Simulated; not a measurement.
## LuH2 (Fm-3m): converging λ and the resistivity

Aim: find which meshes, smearing and cutoff the coupling and resistivity of LuH2 (Fm-3m) need.

Program: an electronic-structure code. Level of theory: DFT PBEsol, scalar-relativistic, plane waves, PAW. Results are calculated unless marked as measured.

The experiments to compare with:

“Percolation-induced resistivity drop in cold-pressed LuH2” (2023, arxiv:2304.00558) reports for LuH2, by specific heat (cold-pressed pellets from as-received and ground powders, nearly identical values): Sommerfeld coefficient γ (electronic specific-heat coefficient from C/T vs T^2 below 7 K) 2.1 mJ/(mol K²).

## 1. The starting structure

The structure is cubic, space group Fm-3m (No. 225). The conventional cell has a = 5.033 Å, b = 5.033 Å, c = 5.033 Å, α = 90.00°, β = 90.00°, γ = 90.00°. Lu has 8 H at 2.18 Å nearest. Nearest to H lie 4 Lu at 2.18 Å. Farther neighbours are not listed.

## 2. Relaxing cell and atoms

The structure is brought to rest under this functional.

Input file input.yaml:

```yaml
crystal:
  lattice:
    - [0.0, 2.5165, 2.5165]
    - [2.5165, 0.0, 2.5165]
    - [2.5165, 2.5165, 0.0]
  atoms:
    - { symbol: Lu, position: [0.0, 0.0, 0.0] }
    - { symbol: H, position: [0.25, 0.25, 0.25] }
    - { symbol: H, position: [0.75, 0.75, 0.75] }
kpoints:
  mp_grid: { grid: [10, 10, 10] }
hamiltonian:
  xc: pbesol
scf:
  occupations: { method: gaussian, width: 0.1 }
output:
  forces: true
  stress: true
  eigenvalues: true
relax:
  adjacent_minimum: "off"
  f_tol: 0.005
  max_steps: 80
  cell: { stress_tol: 0.05 }
```

On the command line:

```console
$ dft run input.yaml --threads 4 --pin off --max-ram 16384MiB --backend cpu --events-out ev --progress --plain --runs-dir out
```

Numbers of over 12 decimals in the logs are rounded to 6 here.

Log:

```text
[the first part of the log is left out]
  E_paw        = -7255.891844  (= ΣΔE_a)
  E_vpaw       = 348.515796  (= ΣTr[D̂ρ^β])
  E_aug_tail   = -0.002455  (compensation charges beyond the density's cutoff)
  E_ewald      = -4293.772081
  E_core_change = 1.192168  (= ΣΔE_core)
  E_smearing   = -0.002321  (= −TS)
  E_closure    = -0.000000  (closes the sum)
  Σ components = -14644.950514   (vs F -14644.950514, Δ=0.00e0)
--- Forces (eV/Å), atoms counted from 1 ---
  atom   1  Lu    -0.00000000     0.00000000     0.00000000
  atom   2  H     -0.00000000     0.00000000    -0.00000000
  atom   3  H      0.00000000    -0.00000000     0.00000000
  max |Σ_I F_I| component: 1.81e-20 eV/Å
--- Stress (GPa, compression-positive) ---
       -0.029564       0.000000       0.000000
        0.000000      -0.029564       0.000000
        0.000000       0.000000      -0.029564
  P = ⅓ Tr σ = -0.0296 GPa (-0.296 kbar)
--- Band table (eV; the first three rows and the last of 47) ---
  k-point 0: bands = ["-42.1594", "-12.6773", "-12.6773", "-12.6773", "4.3298", "8.6781", "9.0284", "9.0284", "9.0284", "9.1069", "9.1069", "9.1069", "13.4841", "15.2117", "15.2117", "15.2117", "18.1855", "18.1855"]
  k-point 1: bands = ["-42.1568", "-12.7298", "-12.6836", "-12.6836", "4.5747", "8.6738", "9.0265", "9.0329", "9.0329", "9.0982", "9.0982", "9.1072", "12.4586", "15.3460", "15.3460", "16.5207", "18.0237", "18.0237"]
  k-point 2: bands = ["-42.1500", "-12.8644", "-12.7001", "-12.7001", "5.2423", "8.6627", "9.0238", "9.0435", "9.0435", "9.0785", "9.0785", "9.1079", "11.2366", "15.5900", "15.5900", "17.8678", "17.8678", "18.3772"]
  k-point 46: bands = ["-42.1233", "-13.0727", "-12.9689", "-12.8549", "8.5950", "8.6919", "9.0231", "9.0324", "9.0352", "9.0673", "9.0703", "9.2724", "9.5658", "12.4666", "15.9722", "20.1265", "20.4698", "20.6515"]
--- Relaxed structure (4 steps of the walk, 3 accepted, 1 SCFs on fresh bases) ---
  F+E_penalty+E_count = -14644.95051360 eV   max|allowed force component| = 2.119e-19 eV/Å   (the final SCF, on the basis selected at the relaxed cell)
  cell:  # Å, volume = 30.4774 Å³
    - [0, 2.479226, 2.479226]
    - [2.479226, 0, 2.479226]
    - [2.479226, 2.479226, 0]
  atoms:
    - { symbol: Lu, position: [0, 0, 0] }
    - { symbol: H, position: [0.25, 0.25, 0.25] }
    - { symbol: H, position: [0.75, 0.75, 0.75] }
```

It took 3.4 s on 4 threads of Arm Neoverse V1, shared host; peak memory 0.35 GiB.

Relaxation path:

```tsv
step	energy less that of the first step (eV)	largest force component (eV/Å)	pressure (GPa)	volume (Å³)
1	0.0000	0.0000	-4.06	31.87
2	0.0562	0.0000	10.41	27.87
3	-0.0193	0.0000	-0.53	30.64
4	-0.0197	0.0000	-0.01	30.48
5	-0.0185	0.0000	-0.03	30.48
```

The log counts 1 steps on a newly chosen plane-wave basis, not all of them marked here; energy and pressure can jump at such steps. Relaxation step 2 was tried and not accepted.

```tsv
conventional cell, symmetrised	before	after	change
a (Å)	5.033	4.958	-1.5 %
b (Å)	5.033	4.958	-1.5 %
c (Å)	5.033	4.958	-1.5 %
volume (Å³/atom)	10.62	10.16	-4.4 %
```

Final coordinates:

```
Lu H
1.0
     0.00000    2.47923    2.47923
     2.47923    0.00000    2.47923
     2.47923    2.47923    0.00000
Lu H
1 2
Direct
  0.00000 0.00000 0.00000
  0.25000 0.25000 0.25000
  0.75000 0.75000 0.75000
```

This step gave:

| Quantity | Value |
| --- | --- |
| pressure | -0.02956 GPa |
| volume per atom | 10.16 Å³/atom |
| metallic on mesh | yes |
| gap on the k-mesh | 0 eV |

The largest force is now zero by symmetry and the largest stress component 0.030 GPa, small enough for phonons.

## 3. Electron–phonon run: k mesh 12×12×12

The k mesh carries the ground state and the response; it alone departs from the middle rung (q 2×2×2, k 8×8×8, scattering 12×12×12, Methfessel–Paxton 0.2 eV or Gaussian 0.15 eV for a magnet, default cutoff).

Input file input.yaml:

```yaml
crystal:
  lattice:
    - [0.0, 2.4792260536, 2.4792260536]
    - [2.4792260536, 0.0, 2.4792260536]
    - [2.4792260536, 2.4792260536, 0.0]
  atoms:
    - { symbol: Lu, position: [0.0, 0.0, 0.0] }
    - { symbol: H, position: [0.25, 0.25, 0.25] }
    - { symbol: H, position: [0.75, 0.75, 0.75] }
kpoints:
  mp_grid: { grid: [12, 12, 12] }
hamiltonian:
  xc: pbesol
scf:
  occupations: { method: methfessel_paxton, width: 0.2 }
output:
  eigenvalues: true
phonons:
  method: dfpt
  qmesh: [2, 2, 2]
  temperatures: { t_max: 1000, t_step: 50 }
  qpath:
    path:
      - [[0.0, 0.0, 0.0], [0.5, 0.0, 0.5], [0.625, 0.25, 0.625]]
      - [[0.375, 0.375, 0.75], [0.0, 0.0, 0.0], [0.5, 0.5, 0.5], [0.5, 0.25, 0.75], [0.5, 0.0, 0.5]]
    npoints: 10
  electrical_resistivity:
    mesh: [12, 12, 12]
    temperatures: [20.0, 50.0, 80.0, 100.0, 150.0, 200.0, 273.0, 300.0, 400.0, 500.0, 600.0, 800.0]
  superconductivity: { mesh: [12, 12, 12], eliashberg_equations: false }
```

Log:

```text
[...]
Crystal: 3 atoms, lattice volume = 30.477 Å³
Basis set: ecut = 420 eV, 609 PW (Γ), exchange–correlation on 48×48×48 points (8 copies of the dense FFT grid, shifted against one another)
Bands: 18, of which v1, the nominal top of the filled ones, is band 14 counted from 1 (13 counted from 0)
Symmetry: 48 space group operations
k-points: 72 of 1728
[...]
SCF iter   1: F=—  HF=-14644.956515 eV  |F-HF|=—  |Δ(HF+E_count)|=         —  Δρ=7.21e-3  dr2=1.01e-2  ethr=1.77e-3  ⟨swp⟩=5.3  Hψ=7395  notcnv=0
[...]
SCF iter   8: F=-14644.951498 eV  HF=-14644.951498 eV  |F-HF|=0.00e0  |Δ(HF+E_count)|=  7.64e-11  S|Δr|=    0.00e0  Δρ=1.84e-7  dr2=6.57e-12  ethr=1.00e-12  ⟨swp⟩=9.2  Hψ=10150  notcnv=0
SCF 1 converged in 8 iterations: F = -14644.951498 eV  dr2 = 6.57e-12
[...]
phonons: the bands overlap, so this run is a metal and interpolates without the dipole-dipole term. If the crystal is really an insulator or semiconductor, its LO-TO splitting is missing
NSCF: frozen V_eff on 72 k-points
WARN: eigensolver did not converge in 8 slots of this pass, the one above among them; of largest residual over every band (k=63): 1 band(s) unlocked (lowest unlocked band 17, counted from 0; max residual 1.47e-3 eV among the unlocked bands, 1.47e-3 eV over every band); of lowest unlocked band (k=21): band 17
[...]
DFPT response loops at q = (0, 0, 0) (fractional): preconditioner auto → Kerker (q_TF=auto, 2.674 Å⁻¹) (partly filled bands, converged f_vac=0.000); β = 1.00, the filter's whole step (`scf.mixing.beta` (0.50) is not read by the response loops under this deck's `scf.mixing.preconditioner`; to damp them name `kerker` or `kerker_dos`, under which they read `scf.mixing.beta`, and type it under 1.00, their step now; both keys bind the ground state too); Broyden in place of MSR1
[...]
SCF iter   1: F=—  HF=-14644.956515 eV  |F-HF|=—  |Δ(HF+E_count)|=         —  Δρ=7.21e-3  dr2=1.01e-2  ethr=1.77e-3  ⟨swp⟩=5.3  Hψ=7395  notcnv=0
[...]
SCF iter   8: F=-14644.951498 eV  HF=-14644.951498 eV  |F-HF|=3.64e-12  |Δ(HF+E_count)|=  7.64e-11  S|Δr|=    0.00e0  Δρ=1.83e-7  dr2=6.54e-12  ethr=1.00e-12  ⟨swp⟩=3.9  Hψ=6188  notcnv=0
SCF 2 converged in 8 iterations: F = -14644.951498 eV  dr2 = 6.54e-12
[...]
SCF converged after 8 iterations
Stability not checked: this state was not tested for a lower state beside it, because cold or Methfessel-Paxton smearing, or corrected tetrahedra, fill the levels in a way that the test cannot read (fill_not_monotonic; see scf.lower_state_search)
Free energy (F): -14644.951498 eV
[...]
Internal energy: -14644.953327 eV  (E = F + TS)
E sigma→0 (E₀):  -14644.951955 eV
Entropy (-TS):   0.001829 eV (0.610 meV/atom)
Fermi energy:    13.731294 eV
[...]
--- Band table (eV; the first three rows and the last of 72) ---
  k-point 0: bands = [... 10 lower, 9.1064, 9.1064, 13.4849, 15.2116, 15.2116, 15.2116, 18.1850, 18.1850]
  k-point 1: bands = [... 10 lower, 9.1003, 9.1066, 12.6840, 15.3074, 15.3074, 16.2122, 18.0661, 18.0661]
  k-point 2: bands = [... 10 lower, 9.0848, 9.1071, 11.6087, 15.5204, 15.5204, 17.7972, 17.8772, 17.8772]
  k-point 71: bands = [... 10 lower, 9.0693, 9.4070, 9.4070, 12.6613, 15.6231, 20.1275, 20.5817, 20.5817]
--- Phonons (Γ-DFPT): 2 representative perturbations + reference (Σ response iterations 8) ---
  ASR residual: 2.075e-4 → 0.000e0 eV/Å²; symmetrization residual: 2.778e-9 eV/Å²
  ASR residual per site (eV/Å²): 2.08e-4 1.09e-5 1.09e-5
  Γ frequencies (cm⁻¹): 0.00 0.00 0.00 996.62 996.62 996.62 1211.68 1211.68 1211.68
--- Phonons (arbitrary-q DFPT): 3 irreducible q on the 2×2×2 mesh ---
  q = [0.0000, 0.0000, 0.0000] (star 1, of the zone-centre solve; hermiticity 7.63e-10, symmetrization 5.74e-12): -0.00 -0.00 0.00 996.62 996.62 996.62 1211.68 1211.68 1211.68
  q = [0.0000, 0.0000, -0.5000] (star 4, 2 solved perturbations on 476 of 1728 k-point pairs; hermiticity 3.85e-7, symmetrization 1.92e-7): 87.81 87.81 132.84 1034.14 1034.14 1054.77 1139.18 1139.18 1147.21
  q = [0.0000, -0.5000, -0.5000] (star 3, 4 solved perturbations in 886 linear systems a pass and spin channel, the states on 280 of 1728 k-point pairs; hermiticity 1.59e-8, symmetrization 2.78e-10): 116.67 116.67 162.30 1027.26 1082.09 1082.09 1116.12 1116.12 1179.48
  sum rule: each row above includes the acoustic sum rule's correction from the zone centre's row sums; it moved no ω² by more than (1.71 cm⁻¹)²
  mesh force constants: q→R imaginary residual 1.33e-17; ASR residual 2.075e-4 → 0.000e0 eV/Å²; symmetrization residual 8.882e-15 eV/Å²
  interpolated dispersion: 62 rows × 9 modes
  density of states and harmonic sums: on the 22×22×22 q-mesh, interpolated from the force constants of a 2×2×2 supercell (no non-analytic term)
  largest difference from the sums on the solved wave vectors: F 7.31e-2 eV, S 1.05e-4 and C_V 3.22e-5 eV/K
  zero-point energy: 0.428381 eV/cell   skipped modes (ω ≤ 0): 3   left out of the sums: 3.13e-5 of the cell's modes: C_V's classical limit lies that fraction below 3 k_B per atom; for a crystal, a wire or a layer, F and S can be off by more, and a phonons.interpolated_qmesh denser along its periods is the remedy for the sampling
--- Electrical resistivity: potentials and phonons of a 2×2×2 supercell ---
  scattering by harmonic phonons alone, with no dipole-dipole term; scattering by other electrons, impurities, surfaces and spin disorder is left out, and so is spin–orbit coupling
  the resistivity is that of a variational response, whose dependence on the energy is improved iteratively
  at the Fermi level of each mesh (of a tensor a third of its trace):
           mesh   spin    states/(eV spin)  plasma energy (eV)         λ      λ_tr    ħω_log (meV)
       12×12×12                     0.2893              5.1111    0.2511    0.3202          26.391
          6×6×6                     0.2832              5.0571    0.2451    0.3099          26.747
          3×3×3                     0.2832              4.8071    0.2064    0.3071          29.944
  resistivity on the deck's mesh, µΩ·cm:
     T (K)       trace/3  mesh converged            xx            yy            zz    lowest order   relaxation time
     20.00     5.7145e-3              no     5.7145e-3     5.7145e-3     5.7145e-3       1.3722e-2         7.8659e-3
     50.00     5.0856e-1             yes     5.0856e-1     5.0856e-1     5.0856e-1       7.2996e-1         4.7873e-1
     80.00      1.7625e0             yes      1.7625e0      1.7625e0      1.7625e0        1.9942e0          1.4990e0
    100.00      2.6470e0             yes      2.6470e0      2.6470e0      2.6470e0        2.8523e0          2.2068e0
    150.00      4.7116e0             yes      4.7116e0      4.7116e0      4.7116e0        4.9169e0          3.8792e0
    200.00      6.6745e0             yes      6.6745e0      6.6745e0      6.6745e0        6.9375e0          5.4849e0
    273.00      9.6166e0             yes      9.6166e0      9.6166e0      9.6166e0        1.0022e1          7.9098e0
    300.00      1.0760e1             yes      1.0760e1      1.0760e1      1.0760e1        1.1229e1          8.8576e0
    400.00      1.5259e1             yes      1.5259e1      1.5259e1      1.5259e1        1.5987e1          1.2611e1
    500.00      2.0047e1             yes      2.0047e1      2.0047e1      2.0047e1        2.1030e1          1.6630e1
    600.00      2.4962e1             yes      2.4962e1      2.4962e1      2.4962e1        2.6187e1          2.0770e1
    800.00      3.4853e1             yes      3.4853e1      3.4853e1      3.4853e1        3.6554e1          2.9122e1
  mean free path at 20 K (of a tensor a third of its trace): 26741 nm by what each carries, 24081 by the Fermi surface alone
[...]
the resistivity times a path that all electrons share, by the Fermi surface of the deck's mesh alone (a third of the trace): 1.376e-15 Ω·m²
  not converged in the mesh (λ; λ_tr; the resistivity at 20 K by 2.38 %): between neighbouring meshes, the two finest first, λ moves by 2.40 % and 15.79 %, λ_tr by 3.23 % and 0.92 % and the resistivity by up to 2.38 % and 15.93 %; an estimate, no bound, puts it up to 3.3e-7 % above the Boltzmann equation's exact value after up to 5 iterations (at most 30 are made, fewer where the estimate is under 1.0e-6 % of each spin channel's own resistivity)
  vibrations of 8 cells: unjudged by the run; compare a larger repeat
  the changes of the potential over all sites missed a rigid shift's by 0.00 % (the site terms' by 0.09 %)
  between the force constants' wavevectors the phonons are obtained by Fourier interpolation alone: along a vector of fewer than three repeats the shortest translation of the supercell is 7.012 Å, and under 7.500 Å the phonon self-energy is left out by default: enlarge phonons.supercell (under dfpt, phonons.qmesh)
--- Superconductivity: potentials and phonons of a 2×2×2 supercell ---
  pairing by harmonic phonons, in the closed forms alone; spin fluctuations are left out, and so is spin–orbit coupling
           mesh         λ    ħω_log (meV)  μ* declared at (meV)
       12×12×12    0.2511          26.391               72.273
          6×6×6    0.2451          26.747               73.054
          3×3×3    0.2064          29.944               78.954
  λ by the species' shares of the modes' patterns: Lu 0.1841, H 0.0670
  transition temperature on the deck's mesh (K), isotropic and anisotropic, restricted to the Fermi surface (FSR) and over the full bandwidth (FBW), and the last with the density of states resolved in a narrower window:
        μ*   McMillan   Allen–Dynes      iso. FSR      iso. FBW    aniso. FSR    aniso. FBW  narrow window
      0.08      0.070         0.071             -             -             -             -              -
      0.10      0.017         0.017             -             -             -             -              -
      0.12      0.002         0.002             -             -             -             -              -
      0.13      0.001         0.001             -             -             -             -              -
      0.14      0.000         0.000             -             -             -             -              -
      0.16      0.000         0.000             -             -             -             -              -
      0.20      0.000         0.000             -             -             -             -              -
  not judged without the Eliashberg equations: between neighbouring meshes, the two finest first, λ moves by 2.40 % and 15.79 %
  vibrations of 8 cells: unjudged by the run; compare a larger repeat
[...]
```

It took 49 s on 4 threads; peak memory 0.95 GiB; 3.1 min of CPU time.

This step gave:

| Quantity | Value |
| --- | --- |
| zero point energy | 0.4284 eV/cell |
| share of imaginary modes in the plain interpolation between solved wavevectors | 0 |
| highest frequency, solved or plainly interpolated | 1212 cm⁻¹ |
| Debye temperature (second moment) | 1670 K |
| resistivity at 300 K | 10.76 μΩ cm |
| coupling constant λ | 0.2511 |
| density of states at the Fermi level | 0.2893 states/eV a spin and cell |
| log mean phonon energy ħω_log | 26.39 meV |
| transport coupling constant λ_tr | 0.3202, 0.3202, 0.3202 (xx, yy, zz) |
| Drude plasma energy | 5.111, 5.111, 5.111 eV (xx, yy, zz) |
| resistivity times mean free path | 13.76, 13.76, 13.76 × 10⁻¹⁶ Ω m² (xx, yy, zz) |
| second-moment phonon energy ħω₂ | 72.27 meV |

Solved on the 2×2×2 mesh alone; all other wavevectors are interpolated. The phonon branches at the labelled points (cm⁻¹):

```tsv
point	branch 1	branch 2	branch 3	branch 4	branch 5	branch 6	branch 7	branch 8	branch 9
Γ	0	0	0	997	997	997	1212	1212	1212
halfway	85	85	119	1036	1036	1087	1120	1162	1162
X	117	117	162	1027	1082	1082	1116	1116	1180
halfway	115	119	158	1030	1080	1081	1116	1117	1174
U	111	124	146	1037	1076	1082	1112	1116	1162
jump to K	111	124	146	1037	1076	1082	1112	1116	1162
halfway	78	89	115	1030	1058	1064	1132	1141	1163
Γ	0	0	0	997	997	997	1212	1212	1212
halfway	66	66	105	1031	1031	1037	1163	1163	1169
L	88	88	133	1034	1034	1055	1139	1139	1147
halfway	101	116	135	1050	1054	1071	1119	1136	1138
W	111	137	137	1049	1054	1096	1096	1142	1148
halfway	114	122	154	1034	1072	1085	1110	1124	1169
X	117	117	162	1027	1082	1082	1116	1116	1180
```

The phonon branches as a text plot (rows in cm⁻¹):

```
   1186 |*******  *********     *************                ****
   1136 |    *********************           ********************
   1085 |      ******************                   *************
   1035 |  ****** *******************     ***********************
    985 |***                        ******
    934 |
    884 |
    833 |
    783 |
    732 |
    682 |
    631 |
    581 |
    530 |
    480 |
    429 |
    379 |
    328 |
    278 |
    227 |
    177 |         *******                                     ***
    126 |      *******************          *********************
     76 |  ******            ********     ************
     25 |***                        *******
         Γ           X  U|K            Γ         L        W     X
```

The Eliashberg function α²F has structure finer than the step of the table below, so its rows give means over 5 meV, whole bins alone (the curve runs from 0.587 to 150 meV). Peaks (meV: height): α²F 17.0: 0.315, 132.0: 0.271, 140.3: 0.455; α²F tr 17.0: 0.484, 132.0: 0.382, 140.3: 0.639.

Eliashberg function α²F against phonon energy; means over each step:

```tsv
phonon energy (meV)	α²F	α²F tr
5	0.00120	1.6e-4
10	0.0349	0.0419
15	0.200	0.259
20	0.0359	0.0585
25	0	0
30	0	0
35	0	0
40	0	0
45	0	0
50	0	0
55	0	0
60	0	0
65	0	0
70	0	0
75	0	0
80	0	0
85	0	0
90	0	0
95	0	0
100	0	0
105	0	0
110	0	0
115	0	0
120	0	0
125	0.00765	0.00399
130	0.171	0.232
135	0.171	0.216
140	0.390	0.523
145	0.155	0.147
```

Resistivity, by row:

```tsv
T (K)	ρ_xx (μΩ cm)	ρ_yy	ρ_zz	ρ by Ziman's lowest order, mean	ρ by relaxation times, mean	within 2 % of the coarser mesh
20	0.005714	0.005714	0.005714	0.01372	0.007866	no
50	0.5086	0.5086	0.5086	0.73	0.4787	yes
80	1.762	1.762	1.762	1.994	1.499	yes
100	2.647	2.647	2.647	2.852	2.207	yes
150	4.712	4.712	4.712	4.917	3.879	yes
200	6.675	6.675	6.675	6.937	5.485	yes
273	9.617	9.617	9.617	10.02	7.91	yes
300	10.76	10.76	10.76	11.23	8.858	yes
400	15.26	15.26	15.26	15.99	12.61	yes
500	20.05	20.05	20.05	21.03	16.63	yes
600	24.96	24.96	24.96	26.19	20.77	yes
800	34.85	34.85	34.85	36.55	29.12	yes
```

Some points of the scattering mesh along the symmetry lines, up to three branches each (those of largest λ), at most 39 rows; the frequencies are those of the scattering step, which can differ from the solved and plainly interpolated ones; single rows converge slowly. Mode couplings:

```tsv
q1	q2	q3	branch	ħω (meV)	λ_q	half width (meV)
0.3333	0	0.3333	3	17.67	0.123	0.035
0.3333	0	0.3333	7	140.5	0.0333	0.597
0.3333	0	0.3333	8	141.1	0.0244	0.442
0.25	0.25	0.5	3	15.62	0.195	0.0432
0.25	0.25	0.5	6	135.3	0.0206	0.343
0.25	0.25	0.5	7	136.3	0.0188	0.317
0.3333	0.3333	0.3333	1	9.75	0.0237	0.00205
0.3333	0.3333	0.3333	2	9.75	0.0237	0.00205
0.3333	0.3333	0.3333	3	15.11	0.122	0.0253
0.5	0.3333	0.6667	1	13.19	0.0741	0.0117
0.5	0.3333	0.6667	2	15.72	0.0303	0.00682
0.5	0.3333	0.6667	3	16.82	0.0893	0.0229
0.5	0	0.5	1	14.47	0.0326	0.00621
0.5	0	0.5	2	14.47	0.0326	0.00621
0.5	0	0.5	7	138.4	0.0242	0.421
```

[end of part 1 of 6]

[Logs are printed without paths, hosts, clocks, repeated set-up lines and the standing remarks that a program may print on its own settings, such as how far it seeks lower states.]

[Hosts, paths, dates, database ids (printed as entryN), source tags and the programs' standing remarks are cut or masked in the printed files.]
